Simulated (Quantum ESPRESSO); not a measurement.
**Band extrema and thermoelectric coefficients of ZnCdS2**

Aim: where do the bands of ZnCdS2 have their extrema, how heavy are electrons and holes, and what Seebeck coefficient follows?

Program: Quantum ESPRESSO 7.5. Level of theory: DFT LDA, scalar-relativistic, plane waves, GBRV ultrasoft pseudopotentials. Results are calculated unless marked as measured.

**1. The starting structure**

It takes space group P3m1 (No. 156, trigonal). The conventional cell has a = 4.011 Å, b = 4.011 Å, c = 6.631 Å, α = 90.00°, β = 90.00°, γ = 120.00°. Nearest to Zn lie 4 S at 2.35 to 2.42 Å. Nearest to Cd lie 4 S at 2.52 to 2.56 Å. Nearest to S lie 3 Zn at 2.42 Å and 1 Cd at 2.56 Å. S has 1 Zn at 2.35 Å and 3 Cd at 2.52 Å nearest. Farther neighbours and most contacts between anions are not listed.

Structure file:

```cif
data_structure
_symmetry_space_group_name_H-M 'P3m1'
_symmetry_Int_Tables_number 156
_cell_length_a 4.0108
_cell_length_b 4.0108
_cell_length_c 6.6306
_cell_angle_alpha 90.000
_cell_angle_beta 90.000
_cell_angle_gamma 120.000
_cell_volume 92.37
loop_
_atom_site_label
_atom_site_type_symbol
_atom_site_symmetry_multiplicity
_atom_site_Wyckoff_symbol
_atom_site_fract_x
_atom_site_fract_y
_atom_site_fract_z
_atom_site_occupancy
Zn1 Zn 1 a 0.00000 0.00000 0.99976 1
Cd1 Cd 1 b 0.33333 0.66667 0.50562 1
S1 S 1 b 0.33333 0.66667 0.89201 1
S2 S 1 a 0.00000 0.00000 0.35460 1
```

**2. A first look on a coarse mesh**

A cheap first run: it tells metal from semiconductor and sets the mesh and the occupations of what follows.

The input, probe.in:

```
&control
   calculation = 'scf'
   prefix = 'x'
   outdir = './tmp'
   pseudo_dir = './pseudo'
   tprnfor = .true.
   tstress = .true.
   verbosity = 'high'
/
&system
   ibrav = 0
   nat = 4
   ntyp = 3
   ecutwfc = 45.0
   ecutrho = 270.0
   occupations = 'smearing'
   smearing = 'gaussian'
   degauss = 0.01
/
&electrons
   conv_thr = 1.0d-07
   mixing_beta = 0.7
   electron_maxstep = 100
/
ATOMIC_SPECIES
 Zn     65.3800  Zn.upf
 Cd    112.4140  Cd.upf
 S      32.0600  S.upf
CELL_PARAMETERS angstrom
     4.010801817    0.000000000    0.000000000
    -2.005400909    3.473456263    0.000000000
     0.000000000    0.000000000    6.630601000
ATOMIC_POSITIONS crystal
 Zn     0.000000000   0.000000000   0.999764000
 Cd     0.333333333   0.666666667   0.505625000
 S      0.333333333   0.666666667   0.892013000
 S      0.000000000   0.000000000   0.354598000
K_POINTS automatic
 6 6 4 0 0 0
```

Command:

```bash
$ OMP_NUM_THREADS=1 mpirun -n 4 pw.x -nk 4 -in probe.in > probe.out
```

The program printed:

```text
Program PWSCF v.7.5

     This program is part of the open-source Quantum ESPRESSO suite
     for quantum simulation of materials; please cite
         "P. Giannozzi et al., J. Phys.:Condens. Matter 21 395502 (2009);
         "P. Giannozzi et al., J. Phys.:Condens. Matter 29 465901 (2017);
         "P. Giannozzi et al., J. Chem. Phys. 152 154105 (2020);
     in publications or presentations arising from this work. More details at

     Message from routine setup:
     using ibrav=0 with symmetry is DISCOURAGED, use correct ibrav instead

     G-vector sticks info
     --------------------
     sticks:   dense  smooth     PW     G-vecs:    dense   smooth      PW
     Sum        1069     721    211                46709    25385    4091

     Using Slab Decomposition

     bravais-lattice index     =            0
     lattice parameter (alat)  =       7.5793  a.u.
     unit-cell volume          =     623.3652 (a.u.)^3
     number of atoms/cell      =            4
     number of atomic types    =            3
     number of electrons       =        44.00
     number of Kohn-Sham states=           26
     kinetic-energy cutoff     =      45.0000  Ry
     charge density cutoff     =     270.0000  Ry
     scf convergence threshold =      1.0E-07
     mixing beta               =       0.7000
     number of iterations used =            8  plain     mixing
     Exchange-correlation=  SLA  PZ   NOGX NOGC
                           (   1   1   0   0   0   0   0)

     celldm(1)=   7.579317  celldm(2)=   0.000000  celldm(3)=   0.000000
     celldm(4)=   0.000000  celldm(5)=   0.000000  celldm(6)=   0.000000

     crystal axes: (cart. coord. in units of alat)
               a(1) = (   1.000000   0.000000   0.000000 )
               a(2) = (  -0.500000   0.866025   0.000000 )
               a(3) = (   0.000000   0.000000   1.653186 )

     reciprocal axes: (cart. coord. in units 2 pi/alat)
               b(1) = (  1.000000  0.577350 -0.000000 )
               b(2) = (  0.000000  1.154701  0.000000 )
               b(3) = (  0.000000 -0.000000  0.604893 )

     PseudoPot. # 1 for Zn read from file:
     ./pseudo/Zn.upf
     Pseudo is Ultrasoft, Zval = 20.0
     Using radial grid of  943 points,  6 beta functions with:
                l(1) =   0
                l(2) =   0
                l(3) =   1
                l(4) =   1
                l(5) =   2
                l(6) =   2
     Q(r) pseudized with  8 coefficients,  rinner =    1.100   1.100   1.100
                                                       1.100   1.100

     PseudoPot. # 2 for Cd read from file:
     ./pseudo/Cd.upf
     Pseudo is Ultrasoft + core correction, Zval = 12.0
     Using radial grid of  889 points,  6 beta functions with:
                l(1) =   0
                l(2) =   0
                l(3) =   1
                l(4) =   1
                l(5) =   2
                l(6) =   2
     Q(r) pseudized with  6 coefficients,  rinner =    1.000   1.000   1.000
                                                       1.000   1.000

     PseudoPot. # 3 for S  read from file:
     ./pseudo/S.upf
     Pseudo is Ultrasoft + core correction, Zval =  6.0
     Using radial grid of  907 points,  6 beta functions with:
                l(1) =   0
                l(2) =   0
                l(3) =   1
                l(4) =   1
                l(5) =   2
                l(6) =   2
     Q(r) pseudized with  8 coefficients,  rinner =    1.300   1.300   1.300
                                                       1.300   1.300

     atomic species   valence    mass     pseudopotential
     Zn               20.00    65.38000     Zn( 1.00)
     Cd               12.00   112.41400     Cd( 1.00)
     S                 6.00    32.06000     S ( 1.00)

      6 Sym. Ops. (no inversion) found

                                    s                        frac. trans.

      isym =  1     identity

 cryst.   s( 1) = (     1          0          0      )
                  (     0          1          0      )
                  (     0          0          1      )

 cart.    s( 1) = (  1.0000000 -0.0000000  0.0000000 )
                  (  0.0000000  1.0000000  0.0000000 )
                  (  0.0000000  0.0000000  1.0000000 )

      isym =  2     120 deg rotation - cryst. axis [0,0,1]

 cryst.   s( 2) = (     0          1          0      )
                  (    -1         -1          0      )
                  (     0          0          1      )

 cart.    s( 2) = ( -0.5000000 -0.8660254  0.0000000 )
                  (  0.8660254 -0.5000000  0.0000000 )
                  (  0.0000000  0.0000000  1.0000000 )

      isym =  3     120 deg rotation - cryst. axis [0,0,-1]

 cryst.   s( 3) = (    -1         -1          0      )
                  (     1          0          0      )
                  (     0          0          1      )

 cart.    s( 3) = ( -0.5000000  0.8660254  0.0000000 )
                  ( -0.8660254 -0.5000000  0.0000000 )
                  (  0.0000000  0.0000000  1.0000000 )

      isym =  4     inv. 180 deg rotation - cart. axis [1,0,0]

 cryst.   s( 4) = (    -1          0          0      )
                  (     1          1          0      )
                  (     0          0          1      )

 cart.    s( 4) = ( -1.0000000 -0.0000000  0.0000000 )
                  (  0.0000000  1.0000000  0.0000000 )
                  (  0.0000000  0.0000000  1.0000000 )

      isym =  5     inv. 180 deg rotation - cryst. axis [0,1,0]

 cryst.   s( 5) = (     1          1          0      )
                  (     0         -1          0      )
                  (     0          0          1      )

 cart.    s( 5) = (  0.5000000  0.8660254  0.0000000 )
                  (  0.8660254 -0.5000000  0.0000000 )
                  (  0.0000000  0.0000000  1.0000000 )

      isym =  6     inv. 180 deg rotation - cryst. axis [1,1,0]

 cryst.   s( 6) = (     0         -1          0      )
                  (    -1          0          0      )
                  (     0          0          1      )

 cart.    s( 6) = (  0.5000000 -0.8660254  0.0000000 )
                  ( -0.8660254 -0.5000000  0.0000000 )
                  (  0.0000000  0.0000000  1.0000000 )

   Cartesian axes

     site n.     atom                  positions (alat units)
         1        Zn     tau(   1) = (   0.0000000   0.0000000   1.6527957  )
         2        Cd     tau(   2) = (  -0.0000000   0.5773503   0.8358921  )
         3        S      tau(   3) = (  -0.0000000   0.5773503   1.4746633  )
         4        S      tau(   4) = (   0.0000000   0.0000000   0.5862164  )

   Crystallographic axes

[...]
occupation numbers
[...]
k = 0.1667 0.2887 0.1512 (  3179 PWs)   bands (ev):

[...]
occupation numbers
[...]
k = 0.1667 0.2887-0.3024 (  3176 PWs)   bands (ev):

[...]
occupation numbers
[...]
k = 0.1667 0.4811 0.0000 (  3189 PWs)   bands (ev):

[...]
occupation numbers
[...]
k = 0.1667 0.4811 0.1512 (  3181 PWs)   bands (ev):

[...]
occupation numbers
[...]
k = 0.1667 0.4811-0.3024 (  3178 PWs)   bands (ev):

[...]
occupation numbers
[...]
k = 0.3333 0.5774 0.0000 (  3186 PWs)   bands (ev):

[...]
occupation numbers
[...]
k = 0.3333 0.5774 0.1512 (  3186 PWs)   bands (ev):

[...]
occupation numbers
[...]
k = 0.3333 0.5774-0.3024 (  3168 PWs)   bands (ev):

[...]
10.9869  11.6507

     occupation numbers
[...]
0.0000   0.0000

          k = 0.0000-0.1925 0.1512 (  3164 PWs)   bands (ev):

[...]
10.8311  11.5206

     occupation numbers
[...]
0.0000   0.0000

          k = 0.0000-0.3849 0.1512 (  3182 PWs)   bands (ev):

[...]
10.6863  11.3211

     occupation numbers
[...]
1.0000   1.0000   1.0000   1.0000   1.0000   1.0000   1.0000   1.0000
     1.0000   1.0000   1.0000   1.0000   1.0000   1.0000   0.0000   0.0000
     0.0000   0.0000

          k =-0.1667-0.4811 0.1512 (  3181 PWs)   bands (ev):

  -118.7134 -73.3485 -73.3462 -73.3461  -6.4731  -6.3019  -2.0762  -1.9770
    -1.8487  -1.7634  -1.5909  -0.7439  -0.6976  -0.6262  -0.5358  -0.4106
     0.9493   1.6798   2.8494   3.2947   3.9546   4.2672   8.9513   9.9645
    10.7986  10.9473

     occupation numbers
     1.0000   1.0000   1.0000   1.0000   1.0000   1.0000   1.0000   1.0000
     1.0000   1.0000   1.0000   1.0000   1.0000   1.0000   1.0000   1.0000
     1.0000   1.0000   1.0000   1.0000   1.0000   1.0000   0.0000   0.0000
     0.0000   0.0000

     the Fermi energy is     5.9836 ev

!    total energy              =    -624.12935442 Ry
     estimated scf accuracy    <       0.00000003 Ry
     smearing contrib. (-TS)   =      -0.00000000 Ry
     internal energy E=F+TS    =    -624.12935442 Ry

     The total energy is F=E-TS. E is the sum of the following terms:
     one-electron contribution =    -531.04958109 Ry
     hartree contribution      =     284.33780848 Ry
     xc contribution           =     -97.27920933 Ry
     ewald contribution        =    -280.13837248 Ry

     convergence has been achieved in  10 iterations

     negative rho (up, down):  1.970E-02 0.000E+00

     Forces acting on atoms (cartesian axes, Ry/au):

     atom    1 type  1   force =     0.00000000    0.00000000    0.00255037
     atom    2 type  2   force =     0.00000000    0.00000000   -0.00224667
     atom    3 type  3   force =     0.00000000    0.00000000   -0.00194275
     atom    4 type  3   force =     0.00000000    0.00000000    0.00163906
     The non-local contrib.  to forces
     atom    1 type  1   force =     0.00000000    0.00000000   -0.17591455
     atom    2 type  2   force =     0.00000000    0.00000000    0.04437521
     atom    3 type  3   force =     0.00000000    0.00000000   -0.03265202
     atom    4 type  3   force =     0.00000000    0.00000000    0.02504655
     The ionic contribution  to forces
     atom    1 type  1   force =    -0.00000002    0.00000001   -1.67554033
     atom    2 type  2   force =     0.00000001   -0.00000001    0.82328072
     atom    3 type  3   force =     0.00000002   -0.00000001   -4.58144123
     atom    4 type  3   force =    -0.00000001    0.00000000    5.43370084
     The local contribution  to forces
     atom    1 type  1   force =    -0.00000000    0.00000000    1.85334041
     atom    2 type  2   force =     0.00000018   -0.00000010   -0.86568812
     atom    3 type  3   force =     0.00000001   -0.00000000    4.61026275
     atom    4 type  3   force =     0.00000000   -0.00000000   -5.45545481
     The core correction contribution to forces
[...]
The Hubbard contrib.    to forces
     atom    1 type  1   force =     0.00000000    0.00000000    0.00000000
     atom    2 type  2   force =     0.00000000    0.00000000    0.00000000
     atom    3 type  3   force =     0.00000000    0.00000000    0.00000000
     atom    4 type  3   force =     0.00000000    0.00000000    0.00000000
     The SCF correction term to forces
     atom    1 type  1   force =    -0.00000000    0.00000000    0.00074485
     atom    2 type  2   force =     0.00000000   -0.00000000   -0.00005349
     atom    3 type  3   force =    -0.00000000    0.00000000    0.00012056
     atom    4 type  3   force =    -0.00000000    0.00000000   -0.00016937

     Total force =     0.004244     Total SCF correction =     0.000775
     SCF correction compared to forces is large: reduce conv_thr to get better values

     Computing stress (Cartesian axis) and pressure

     negative rho (up, down):  1.970E-02 0.000E+00
          total   stress  (Ry/bohr**3)                   (kbar)     P=      -55.44
  -0.00037062  -0.00000000   0.00000000          -54.52       -0.00        0.00
  -0.00000000  -0.00037062   0.00000000           -0.00      -54.52        0.00
   0.00000000  -0.00000000  -0.00038930            0.00       -0.00      -57.27

     kinetic stress (kbar)  13129.90      0.00      0.00
                                0.00  13129.90     -0.00
                                0.00     -0.00  13106.07

     local   stress (kbar) -11352.02      0.00      0.00
                                0.00 -11352.02     -0.00
                                0.00     -0.00  -2898.12

     nonloc. stress (kbar)    612.81      0.00      0.00
                                0.00    612.81      0.00
                                0.00      0.00    613.42

     hartree stress (kbar)  23847.45     -0.00      0.00
                               -0.00  23847.45     -0.00
                                0.00     -0.00  19404.66

     exc-cor stress (kbar)   2096.07      0.00      0.00
                                0.00   2096.07      0.00
                                0.00      0.00   2096.07

     corecor stress (kbar)  -7682.85      0.00      0.00
                                0.00  -7682.85      0.00
                                0.00      0.00  -7682.54

     ewald   stress (kbar) -20705.87     -0.00     -0.00
                               -0.00 -20705.87      0.00
                               -0.00      0.00 -24696.83

     hubbard stress (kbar)      0.00      0.00      0.00
                                0.00      0.00      0.00
                                0.00      0.00      0.00

     DFT-D   stress (kbar)      0.00      0.00      0.00
[...]
XDM     stress (kbar)      0.00      0.00      0.00
[...]
dft-nl  stress (kbar)      0.00      0.00      0.00
                                0.00      0.00      0.00
                                0.00      0.00      0.00

     TS-vdW  stress (kbar)      0.00      0.00      0.00
                                0.00      0.00      0.00
                                0.00      0.00      0.00

     MDB     stress (kbar)      0.00      0.00      0.00
                                0.00      0.00      0.00
                                0.00      0.00      0.00

     3D-RISM stress (kbar)      0.00      0.00      0.00
                                0.00      0.00      0.00
                                0.00      0.00      0.00

     Writing all to output data dir ./tmp/x.save/ :
     XML data file, charge density, pseudopotentials, collected wavefunctions

   JOB DONE.
```

It took 12 s on 4 MPI ranks of Intel Xeon Platinum 8488C (Sapphire Rapids), shared host; peak memory 0.11 GiB; 47 s of CPU time.

Numbers from this step:

```yaml
free_energy: -8491.7125 eV
energy_per_atom: -2122.9281 eV
volume_per_atom: 23.09 Å³
pressure: -5.544 GPa
gap_on_the_ground_state_mesh: 1.026 eV
```

Force by atom:

| atom | x (eV/Å) | y (eV/Å) | z (eV/Å) | size |
| --- | --- | --- | --- | --- |
| Zn1 | 0.0000 | 0.0000 | 0.0656 | 0.0656 |
| Cd2 | 0.0000 | 0.0000 | -0.0578 | 0.0578 |
| S3 | 0.0000 | 0.0000 | -0.0500 | 0.0500 |
| S4 | 0.0000 | 0.0000 | 0.0421 | 0.0421 |

The cell starts stretched (-5.5 GPa), and the mesh shows a gap of 1.03 eV.

(Part 1 of 7 ends here.)

[Launcher and loader lines and one remark on files are left out of these logs.]

[Logs are printed without paths, hosts, clocks, repeated set-up lines and the standing remarks that a program may print on its own settings, such as how far it seeks lower states.]

[Hosts, paths, dates, database ids (printed as entryN), source tags and the programs' standing remarks are cut or masked in the printed files.]
